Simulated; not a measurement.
# Vacancy migration in aluminium: barrier, hop rate and diffusion length from one point on the hop path

## What is wanted

Vacancies left in aluminium by a quench or by deposition can migrate, cluster and feed voids. The group needs to know how far a single vacancy travels in ten minutes at room temperature. That distance depends on the migration barrier, estimated here from the length of the hop path and the energy at one point low on its flank. The same point also gives a ceiling from two crossing parabolas.

## Model

A vacancy hops when a neighbouring atom moves into it. Successive hops along a close-packed row join equal minima, so the energy along the path is periodic with period $\ell$ and even about each minimum. Its lowest Fourier term, measured from the minimum, is

$$E(x)=E_b\sin^2\!\left(\frac{\pi x}{\ell}\right).$$

Dropping the higher terms is the central approximation. One point $(x_1,E_1)$ then fixes the barrier:

$$E_b^{\rm sin}=\frac{E_1}{\sin^2(\pi x_1/\ell)}.$$

Alternatively, a parabola is drawn through the same point from each minimum, $\tfrac12kx^2$ and $\tfrac12k(x-\ell)^2$ with $k=2E_1/x_1^2$. They cross at $\ell/2$, at the height

$$E_b^{\rm par}=\frac{k\ell^2}{8}.$$

A real path rounds off this cusp, so the crossing is an upper bound as long as the profile does not rise above the parabola beyond $x_1$.

The curvature of the sinusoid at its minimum is $2\pi^2E_b/\ell^2$, which gives the attempt frequency

$$\nu=\frac{1}{\ell}\sqrt{\frac{E_b}{2M}}.$$

The path length counts the displacements of all atoms. Since they all have the same mass here, the kinetic energy along the path is exactly $\tfrac12M\dot x^2$, and the mass of one Al atom is the correct one even though the neighbours move too.

Transition-state theory gives the rate in each direction, $\Gamma=\nu\exp(-E_b/k_BT)$. A random walk with two neighbours at distance $a$ has $D=a^2\Gamma$ and an r.m.s. displacement $L=\sqrt{2Dt}$.

| quantity | symbol | value | unit | origin |
| --- | --- | --- | --- | --- |
| length of the path in configuration space (all atoms) | $\ell$ | 3.004 | Å | computed [1] |
| path length at an early image | $x_1$ | 0.5007 | Å | computed [1] |
| energy of that image above the minimum | $E_1$ | 0.1750 | eV | computed [1] |
| distance between the two lattice sites, the vacancy's step | $a$ | 2.857 | Å | from the host lattice |
| mass of Al | $M$ | 26.98 | u | tabulated atomic mass |
| temperature | $T$ | 300 | K | chosen condition |
| anneal time | $t$ | 600 | s | chosen condition |

[1] Computed: unnamed code, plane-wave PAW DFT, PBE; nudged elastic band between two relaxed defect structures.

Constants: $e$ = 1.6022×10⁻¹⁹ C; $u$ = 1.6605×10⁻²⁷ kg; $k_B$ = 8.6173×10⁻⁵ eV/K.

## Working

**Barrier of the sinusoid.** The argument of the sine is 0.5236 rad, carried unrounded:

$$E_b^{\rm sin}=\frac{0.1750\ \text{eV}}{\sin^2(\pi\times0.5007/3.004)}=0.6999\ \text{eV}.$$

The point lies almost exactly one sixth of the way along the path, where $\sin^2(\pi/6)=1/4$. The barrier is therefore four times $E_1$.

**Crossing parabolas.**

$$k=\frac{2\times0.1750\ \text{eV}}{(0.5007\ \text{Å})^2}=1.396\ \text{eV/Å}^2$$

$$E_b^{\rm par}=\frac{1.396\times3.004^2}{8}\ \text{eV}=1.575\ \text{eV}$$

**Attempt frequency.** With the barrier in joules, the mass in kilograms and the length in metres,

$$\nu=\frac{1}{3.004\times10^{-10}}\sqrt{\frac{0.6999\times1.6022\times10^{-19}}{2\times26.98\times1.6605\times10^{-27}}}\ \text{s}^{-1}=3.72\ \text{THz}.$$

**Hop rate in one direction.** The exponent is again carried unrounded:

$$\Gamma=3.72\times10^{12}\ \text{s}^{-1}\times\exp\!\left(-\frac{0.6999}{8.6173\times10^{-5}\times300}\right)=6.50\ \text{s}^{-1}.$$

**Diffusion along the chain.** With $a=2.857\times10^{-8}$ cm,

$$D=(2.857\times10^{-8})^2\times6.50\ \text{cm}^2/\text{s}=5.31\times10^{-15}\ \text{cm}^2/\text{s}$$

$$L=\sqrt{2\times5.31\times10^{-15}\times600}\ \text{cm}=25.2\ \text{nm}$$

| quantity | by hand | reference | unit | hand value less reference |
| --- | --- | --- | --- | --- |
| barrier: sinusoid against the climbing image of the converged band | 0.6999 | 0.6964 (a) | eV | +0.0035 (+0.5 %) |
| barrier: crossing parabolas against the climbing image | 1.575 | 0.6964 (a) | eV | +0.879 (+126 %) |
| hop rate, against the same rate law with the climbing-image barrier and the frequency that it implies | 6.50 | 7.43 (a) | 1/s | −0.930 (−12.5 %) |

(a) Full calculation, as in [1].

## What the comparison shows

The reference is the climbing image of a nudged elastic band, computed with plane-wave PAW density-functional theory and the PBE functional. The sinusoid agrees with it: the difference of 0.0035 eV corresponds to less than 1 meV in $E_1$. However, the flank point comes from the same converged band, so this tests the shape of the profile and not the barrier of real aluminium.

The parabolas give a valid but loose bound. At one sixth of the path their crossing lies at $9E_1$, against $4E_1$ for the sinusoid. The excess comes from letting the restoring force grow all the way to the midpoint, whereas on the sinusoid it begins to fall at $\ell/4$.

The hop rate is not a separate test, because both values use the same rate law. Its shortfall is the small barrier difference divided by $k_BT=0.02585$ eV and passed through the exponential.

## Answer and its doubt

For motion along one row, the estimate is 6.50 hops per second in each direction and an r.m.s. distance of 25.2 nm in 600 s. In the fcc crystal the vacancy has twelve equivalent neighbours, each reached at the rate $\Gamma$. The mean square displacement is then $12a^2\Gamma t$ instead of $2a^2\Gamma t$, and the r.m.s. distance is larger by $\sqrt6$, which makes it roughly 60 nm in ten minutes. This holds until the vacancy meets a sink, a solute trap or another vacancy.

The first doubt is the computed barrier itself. A 32-site cell with a 3×3×3 k mesh is coarse for a metal, and the moving atom strains against its periodic images. The functional adds an error of its own. No second mesh or cell and no measured barrier is set beside the result here, so neither the size nor the sign of the total error is known. For scale, 0.1 eV changes the rate at 300 K by a factor of about 50 and the distance by about 7. If the barrier were too high by that much, the vacancy would travel about 60 × 7 = 420 nm instead of 60 nm.

The second doubt is the prefactor. The one-dimensional frequency can stand for it only if all the other vibrations contribute equally at the minimum and at the saddle. Modes that stiffen at the saddle lower the rate, and modes that soften there raise it. None were computed, so the size and direction of this error are open too. The rate changes in proportion to the prefactor, the distance with its square root.

Both errors may raise the rate, and their factors then multiply. The 60 nm is therefore what this barrier and this frequency give, not an upper limit. It can't be used to rule out that vacancies reach sinks or voids much farther away.

## What would do better

The first step is to repeat the band with denser k meshes and larger cells until the barrier settles. Vibrational modes at the minimum and the saddle would then give Vineyard's prefactor. A direct check is to quench a pure sample and follow the recovery of its resistivity at several temperatures. The slope of the logarithm of the recovery rate against $1/T$ gives an effective migration energy, provided that single vacancies dominate the recovery.

## Rule of thumb

For a symmetric hop with a single smooth hump, the barrier is about four times the energy at one sixth of the path.

The rule is sensitive to shape. An added term $c\sin^2(2\pi x/\ell)$ vanishes at the midpoint but contributes $3c/4$ at $\ell/6$, so it shifts the predicted barrier by $3c$. The rule therefore fails for flat-topped or double-humped profiles, and for hops between unequal sites. It also needs a point on the true minimum-energy path: one from an unrelaxed, straight-line displacement will generally lie too high.

Measured cost of this study's runs, whether or not they are used above (PBE, Al, 31 atoms, k-mesh 3×3×3, cutoff 420 eV), all on 4 threads of Arm Neoverse V2, shared host:

| run | runs | wall time |
| --- | --- | --- |
| relaxation of atoms | 2 | 7.3 to 7.6 s each |
| nudged elastic band | 1 | 7.5 min |

[Starting structures of one or more of these runs were taken from the Crystallography Open Database.]
